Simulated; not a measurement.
# ScOF (P2_1/c):H_i (+1), local modes and isotope shifts

Aim: the vibrational modes that H_i brings to ScOF (P2_1/c) at charge +1. Model: a cell of 24 host atoms with 1 H put in, relaxed beforehand.

Calculated with an electronic-structure code; plane-wave PAW DFT, PBEsol; finite-displacement force constants among the atoms nearest to a defect, the others at rest.

### Step 1. The structure

The cell holds 25 atoms: 8 Sc, 8 O, 8 F and 1 H. Its edges and angles: a = 7.310 Å, b = 6.664 Å, c = 7.268 Å, α = 63.1°, β = 66.0°, γ = 62.5°. It derives from ScOF (space group P2_1/c). Nearest the centre at fractional (0.264, 0.115, 0.358): H25 at 0.63 Å, O15 at 0.88 Å, Sc1 at 1.65 Å, O11 at 2.00 Å, F21 at 2.03 Å, O9 at 2.11 Å, Sc3 at 2.24 Å, Sc5 at 2.29 Å. The cell carries charge +1.

The cell's shortest repeat is 6.7 Å.

### Step 2. Vibrational modes, charge +1

Forces under small displacements give the force constants. A mode that lives on the defect needs only the atoms around it, at up to six displacements each.

The 5 atoms nearest to the defect's light atom are displaced in turn, the others stay at rest.

Input file phon.qp1/input.yaml:

```yaml
crystal:
  lattice:
    - [-0.8992495, 5.12448978, 5.13529377]
    - [4.25451339, 0.0, 5.1297129]
    - [5.15376289, 5.12448978, -0.00558087]
  atoms:
    - { symbol: Sc, position: [0.01189384405, 0.2635175271, 0.44484044034] }
    - { symbol: Sc, position: [0.53068358183, 0.76180285318, 0.94085930631] }
    - { symbol: Sc, position: [0.43556958363, 0.75183401874, 0.55713028043] }
    - { symbol: Sc, position: [0.93792372167, 0.27917174244, 0.03418386388] }
    - { symbol: Sc, position: [0.47492955089, 0.26867795225, 0.03696081846] }
    - { symbol: Sc, position: [0.96234864161, 0.74803332865, 0.56591234659] }
    - { symbol: Sc, position: [0.05094751928, 0.73166925033, 0.97271300223] }
    - { symbol: Sc, position: [0.56350502622, 0.22381245078, 0.46307088057] }
    - { symbol: O, position: [0.10616315327, 0.90653317163, 0.63854866316] }
    - { symbol: O, position: [0.60174580951, 0.41074892158, 0.14032593398] }
    - { symbol: O, position: [0.13879882372, 0.35093893318, 0.10968846986] }
    - { symbol: O, position: [0.62992169555, 0.85386998384, 0.60915640601] }
    - { symbol: O, position: [0.38492987033, 0.60503330537, 0.86737525151] }
    - { symbol: O, position: [0.88614648918, 0.09951706897, 0.36402430183] }
    - { symbol: O, position: [0.35502265303, 0.14541338916, 0.3829084983] }
    - { symbol: O, position: [0.855769711, 0.65657605404, 0.89535847444] }
    - { symbol: F, position: [0.0298939804, 0.63626660205, 0.30836075578] }
    - { symbol: F, position: [0.5463502883, 0.13965067734, 0.79792902042] }
    - { symbol: F, position: [0.29715587131, 0.51045232662, 0.54995399212] }
    - { symbol: F, position: [0.79364748916, 0.02737670279, 0.04331740921] }
    - { symbol: F, position: [0.44397164034, 0.86587627312, 0.20892818342] }
    - { symbol: F, position: [0.94474211482, 0.36831599874, 0.70373856692] }
    - { symbol: F, position: [0.19423361005, 0.9850397836, 0.9596206793] }
    - { symbol: F, position: [0.68845266252, 0.47563374296, 0.46420709833] }
    - { symbol: H, position: [0.34833571393, 0.05149887793, 0.31019549909] }
  host:
    repeats: [1, 1, 1]
    atoms:
      - { symbol: Sc, position: [0.03416326, 0.2538714, 0.43785732] }
      - { symbol: Sc, position: [0.53416326, 0.7538714, 0.93785732] }
      # ... 22 more atoms of the perfect host
total_charge: 1
basis:
  ecutwfc: 420
  xc_grid: 2
hamiltonian:
  xc: pbesol
kpoints:
  mp_grid: { grid: [1, 1, 1] }
scf:
  occupations: { method: fermi_dirac, width: 0.01 }
  max_iter: 60
output: {}
checkpoint:
  read: "../qp1.relax_smeared.run"
  write: "../phon.qp1.run"
  compress: false
  write_wavefunctions: false
  write_every: 100000
phonons:
  supercell: [1, 1, 1]
  displaced_sites: [2, 4, 14, 20, 24]
```

The run is started by

```bash
$ dft run input.yaml --threads 4 --pin off --max-ram 7536MiB --backend cpu --events-out ev --progress --plain --runs-dir out
```

Numbers of over 12 decimals in the logs are rounded to 6 here.

The log of the run:

```text
[... repeated set-up lines and file paths are left out, and long positions are rounded to six places ...]
Engine: dft, x86_64-unknown-linux-gnu
Pseudopotentials: kind: paw
Pseudopotential: Sc, paw, valence charge 11, recommended cutoff 420 eV (normal), Sc.paw
Pseudopotential: O, paw, valence charge 6, recommended cutoff 420 eV (normal), O.paw
Pseudopotential: F, paw, valence charge 7, recommended cutoff 420 eV (normal), F.paw
Pseudopotential: H, paw, valence charge 1, recommended cutoff 420 eV (normal), H.paw
Functional definition: PBEsol
  exchange = pbesol_x
  correlation = pbesol_c
Crystal: 25 atoms, lattice volume = 271.199 Å³
Basis set: ecut = 420 eV, 5315 PW (Γ), exchange–correlation on 100×90×100 points (8 copies of the dense FFT grid, shifted against one another)
Bands: 121, of which v1, the nominal top of the filled ones, is band 96 counted from 1 (95 counted from 0)
Symmetry: 1 space group operations
k-points: 1
Non-local potential: Sc, projectors of the file, l = 0: 3, l = 1: 2, l = 2: 3, l = 3: 1
Non-local potential: O, projectors of the file, l = 0: 2, l = 1: 2, l = 2: 1
Non-local potential: F, projectors of the file, l = 0: 2, l = 1: 2, l = 2: 1
Non-local potential: H, projectors of the file, l = 0: 2, l = 1: 1
PAW form: soft (Blöchl's): semilocal exchange-correlation on the pseudo side does not see the compensation charge
PAW frozen core: Sc, regenerated for the run's functional, and the local potential with it (the file was generated under x = pbe(κ = 0.804, μ = 0.219515), c = pbe(β = 0.066725))
PAW frozen core: O, regenerated for the run's functional, and the local potential with it (the file was generated under x = pbe(κ = 0.804, μ = 0.219515), c = pbe(β = 0.066725))
PAW frozen core: F, regenerated for the run's functional, and the local potential with it (the file was generated under x = pbe(κ = 0.804, μ = 0.219515), c = pbe(β = 0.066725))
PAW one-centre angular grid: Sc, 590 points (default); XC on 64 Gauss nodes
PAW one-centre angular grid: O, 110 points (default); XC on 64 Gauss nodes
PAW one-centre angular grid: F, 110 points (default); XC on 64 Gauss nodes
PAW one-centre angular grid: H, 110 points (default); XC on 64 Gauss nodes
Initial density: read from a saved state, or passed on in memory by an earlier SCF of this step, an earlier step, the calling program or the single point that the run made first
Initial wavefunctions: those read from a saved state, or passed on in memory by an earlier step or the calling program
Functional: x = pbesol(κ = 0.804, μ = 0.123457), c = pbesol(β = 0.046)
iter 1 solved again at ethr=5.18e-11 eV; its pass at ethr=3.10e-3 eV (dr2=9.95e-8 eV) is discarded
SCF iter   1: F=—  HF=-27854.006537 eV  |F-HF|=—  |Δ(HF+E_count)|=         —  Δρ=6.85e-6  dr2=9.96e-8  ethr=5.18e-11  ⟨swp⟩=4.0  Hψ=350  notcnv=0
preconditioner: auto → Resta (q_TF=auto, 2.576 Å⁻¹)  ε∞=3.9  [insulator: Δε(μ)=4.789 eV  Ē_g=17.640 eV  σ=0.010 eV  W_gap=1.00  n_scr=72 (ndim 8)  ℏωp=29.9 eV  f_vac=0.060  D(μ)=0.00/eV (n_scr^D=0)  ε∞_Penn≈3.9]
SCF iter   2: F=—  HF=-27854.006537 eV  |F-HF|=—  |Δ(HF+E_count)|=   3.83e-9  Δρ=2.83e-6  dr2=2.78e-8  ethr=5.18e-11  ⟨swp⟩=2.0  Hψ=185  notcnv=0
SCF iter   3: F=—  HF=-27854.006537 eV  |F-HF|=—  |Δ(HF+E_count)|=   3.31e-9  Δρ=1.75e-6  dr2=1.15e-8  ethr=1.45e-11  ⟨swp⟩=2.0  Hψ=169  notcnv=0
SCF iter   4: F=—  HF=-27854.006537 eV  |F-HF|=—  |Δ(HF+E_count)|=   3.64e-9  Δρ=7.48e-7  dr2=1.21e-9  ethr=5.99e-12  ⟨swp⟩=2.0  Hψ=185  notcnv=0
SCF iter   5: F=—  HF=-27854.006537 eV  |F-HF|=—  |Δ(HF+E_count)|=  1.71e-10  Δρ=2.04e-7  dr2=6.83e-11  ethr=1.00e-12  ⟨swp⟩=2.0  Hψ=185  notcnv=0
SCF iter   6: F=-27854.006537 eV  HF=-27854.006537 eV  |F-HF|=0.00e0  |Δ(HF+E_count)|=  4.73e-11  Δρ=5.35e-8  dr2=7.30e-12  ethr=1.00e-12  ⟨swp⟩=4.0  Hψ=362  notcnv=0
SCF 1 converged in 6 iterations: F = -27854.006537 eV  dr2 = 7.30e-12
[...]
SCF 6 converged in 9 iterations: F = -27854.006504 eV  dr2 = 1.37e-12
[...]
SCF 7 converged in 6 iterations: F = -27854.006485 eV  dr2 = 1.46e-12
[...]
SCF 8 converged in 10 iterations: F = -27854.006446 eV  dr2 = 1.35e-12
[...]
SCF 9 converged in 5 iterations: F = -27854.006462 eV  dr2 = 1.66e-12
[...]
SCF 10 converged in 9 iterations: F = -27854.006476 eV  dr2 = 3.88e-12
[...]
SCF 11 converged in 5 iterations: F = -27854.006488 eV  dr2 = 2.45e-12
[...]
SCF 12 converged in 9 iterations: F = -27854.006475 eV  dr2 = 2.33e-12
[...]
SCF 13 converged in 5 iterations: F = -27854.006475 eV  dr2 = 2.18e-12
[...]
SCF 14 converged in 10 iterations: F = -27854.006471 eV  dr2 = 9.78e-13
[...]
SCF 27 converged in 6 iterations: F = -27854.006486 eV  dr2 = 2.68e-12
[...]
SCF 28 converged in 10 iterations: F = -27854.006476 eV  dr2 = 1.23e-12
[...]
SCF 29 converged in 5 iterations: F = -27854.006489 eV  dr2 = 2.10e-12
[...]
SCF 30 converged in 10 iterations: F = -27854.006486 eV  dr2 = 1.26e-12
[...]
SCF 31 converged in 5 iterations: F = -27854.006467 eV  dr2 = 2.58e-12
SCF converged after 6 iterations
Free energy (F): -27854.006537 eV
Harris-Foulkes:  -27854.006537 eV  (|F-HF|=0.00e0)
Internal energy: -27854.006537 eV  (E = F + TS)
E sigma→0 (E₀):  -27854.006537 eV
Fermi energy:    9.754837 eV
--- Per-component energies (eV) ---
  E_band       = -1414.354555
  E_kinetic    = 5171.377759
  E_local      = -13031.107175  (includes V_loc(G=0)·N_el)
  E_nonlocal   = 1608.418384
  E_hartree    = 4586.909357
  E_xc         = -2060.250462
  E_vxc        = -2616.556077  (∫ρ·V_xc dr)
  E_paw        = -10212.493189  (= ΣΔE_a)
  E_vpaw       = -1720.341128  (= ΣTr[D̂ρ^β])
  E_aug_tail   = 0.035043  (compensation charges beyond the density's cutoff)
  E_ewald      = -13918.550297
  E_core_change = 1.654045  (= ΣΔE_core)
  E_smearing   = -0.000000  (= −TS)
  E_closure    = 0.000000  (closes the sum)
  E_deformation_potential = 17.932861  (in the stress; not in F)
  Σ components = -27854.006537   (vs F -27854.006537, Δ=0.00e0)
--- Forces (eV/Å), atoms counted from 1 ---
  atom   1  Sc     0.00090113    -0.00294378    -0.00088853
  atom   2  Sc    -0.00422895    -0.00280915     0.00218265
  atom   3  Sc    -0.00408286     0.00476270    -0.00097407
  [... 1 atom left out ...]
  atom   5  Sc    -0.00022118    -0.00256263     0.00376741
  [... 3 atoms left out ...]
  atom   9  O     -0.00057718     0.00010795     0.00054453
  [... 1 atom left out ...]
  atom  11  O      0.00097970     0.00215952    -0.00165832
  [... 2 atoms left out ...]
  atom  14  O     -0.00114980     0.00150523     0.00113045
  atom  15  O     -0.00334827    -0.00235684     0.00006363
  [... 1 atom left out ...]
  atom  17  F     -0.00059075    -0.00035206    -0.00028696
  [... 3 atoms left out ...]
  atom  21  F      0.00121866     0.00043974    -0.00466334
  [... 3 atoms left out ...]
  atom  25  H      0.00578084     0.00058097     0.00378073
  max |Σ_I F_I| component: 3.12e-6 eV/Å
--- Band table (eV) ---
  k-point 0: bands = ["-39.5540", "-39.5346", "-39.5126", "-39.4771", [... 113 left out ...] "13.8889", "13.9482", "14.0662", "14.0823"]
--- Phonons: 30 displaced members + reference (amplitude 0.0025 Å, Σ member SCF iterations 222) ---
  symmetry images taken by strict's conditions (phonons.symmetry_images: auto; settled by no image being taken that strict refuses)
  force constants formed among 5 of 25 sites (Sc 2, Sc 4, O 14, F 20, H 24); the other 20 at rest. The modes move the named sites alone.
  the frequencies, the zero-point energy and the sums are of the block with the acoustic sum rule laid on its rows. Row sums over every site: 4.4e-4 eV/Å² at the most
  transpose residual: 2.4e-4 eV/Å²
  largest component of a force at the reference: 5.8e-3 eV/Å on a named site, 4.2e-3 eV/Å on a site at rest
  frequencies among the named sites at Γ of the cell (cm⁻¹): 172.57 209.90 244.57 270.32 277.53 293.98 322.45 323.90 377.91 417.22 445.67 505.90 912.98 1515.78 2903.26
  unstable modes among the named sites: 0
  frequencies as built, with no sum rule (cm⁻¹): 172.57 209.89 244.57 270.32 277.53 293.98 322.45 323.90 377.91 417.22 445.67 505.90 912.95 1515.78 2903.25
  zero-point energy: 0.569952 eV/cell   skipped modes (ω ≤ 0): 0
  not written: the harmonic force-constant file, the file of eigenvectors (these modes' are written with the force constants), the density of states and the dispersion, which are of every site
```

The job ended after 12 s (4 threads of AMD EPYC 9R45, shared host; peak memory 0.62 GiB).

Reading the cycles: dr2 is the Hartree energy of the density residual (eV), the measure of convergence; HF is the Harris–Foulkes estimate of the energy, which meets the free energy F at convergence.

Frequencies (cm⁻¹): 173, 210, 245, 270, 278, 294, 322, 324, 378, 417, 446, 506, 913, 1516, 2903.

The highest modes, neighbours within 0.3 cm⁻¹ together, with the atoms that hold the largest share of the mass-weighted motion:

```
mode (cm⁻¹)  modes   mostly on  share
       2903      1         H25   0.93
       1516      1         H25   0.99
        913      1         H25   0.93
        506      1         O15   0.52
        446      1         O15   0.70
        417      1         O15   0.87
        378      1  2 Sc atoms   0.79
        324      1         Sc3   0.85
        322      1  2 Sc atoms   0.89
        294      1  2 Sc atoms   0.96
        278      1  2 Sc atoms   0.94
        270      1         F21   0.52
```

Displacements in the mode at 2903 cm⁻¹, the longest set to 1:

```
atom      x      y      z
 H25  -0.75  -0.41  -0.53
 O15   0.05   0.03   0.03
```

The same force constants with one atom's mass changed (harmonic; one of equivalent atoms and modes; a selection: the three modes with most weight on each atom were tried, and rows pass where the shift fits the atom's share). 0.113 u is the muon, whose zero-point motion makes the harmonic value poor.

```
atom  mass (u)  new mass (u)  mode (cm⁻¹)  with the new mass (cm⁻¹)  old over new
 H25     1.008         0.113         2903                      8398         0.346
 H25     1.008         0.113         1516                      4492         0.337
 H25     1.008         0.113          913                      2652         0.344
 H25     1.008         2.014         2903                      2123         1.367
 H25     1.008         2.014         1516                      1080         1.404
 H25     1.008         2.014          913                       673         1.357
 H25     1.008         3.016         2903                      1791         1.621
 H25     1.008         3.016         1516                       889         1.705
 H25     1.008         3.016          913                       580         1.574
 O15    15.999        17.999          506                       492         1.029
 O15    15.999        17.999          446                       428         1.041
 O15    15.999        17.999          417                       398         1.049
```

### Step 3. Results

| Item | Value |
| --- | --- |
| atoms displaced | 5 |
| highest modes | 2903, 1516, 913, 506 cm⁻¹ |
| highest mode lies on | H25, share 0.93 |

The highest mode among the displaced atoms lies at 2903 cm⁻¹, with a share of 0.93 on H25. More than 3 % above the host's highest zone-centre mode (717 cm⁻¹, from a linear-response run of the host's unit cell, which may be at another functional or a lower cutoff, so it is good to some per cent) lie 2903 cm⁻¹ (H25), 1516 cm⁻¹ (H25), 913 cm⁻¹ (H25). A mode above the host's spectrum can't spread into the crystal, and holding atoms can only lower the highest mode, so that one is local unless the host has higher modes off the zone centre. In the relaxed cell the nearest neighbours of H25 are O15 at 1.01 Å, F21 at 1.47 Å and Sc5 at 2.01 Å. Deuterium moves the 2903 cm⁻¹ mode to 2123 cm⁻¹, a ratio of 1.367 against √2 = 1.414 for a hydrogen on a fixed wall. These values are harmonic: anharmonicity lowers a free stretch of hydrogen by some per cent, and for hydrogen in a short hydrogen bond or a bridge it is much larger. Limits: harmonic modes at zero temperature, the far atoms held, one cell of 25 atoms sampled at the zone centre, and PBEsol's own bond lengths, which move frequencies by a few per cent.

[Logs are printed without paths, hosts, clocks, repeated set-up lines and the standing remarks that a program may print on its own settings, such as how far it seeks lower states.]

[Hosts, paths, dates, database ids (printed as entryN), source tags and the programs' standing remarks are cut or masked in the printed files.]

[For some hosts the program warned that the k-mesh of the response run may be too coarse for force constants and the static dielectric constant; such warnings are not shown here.]
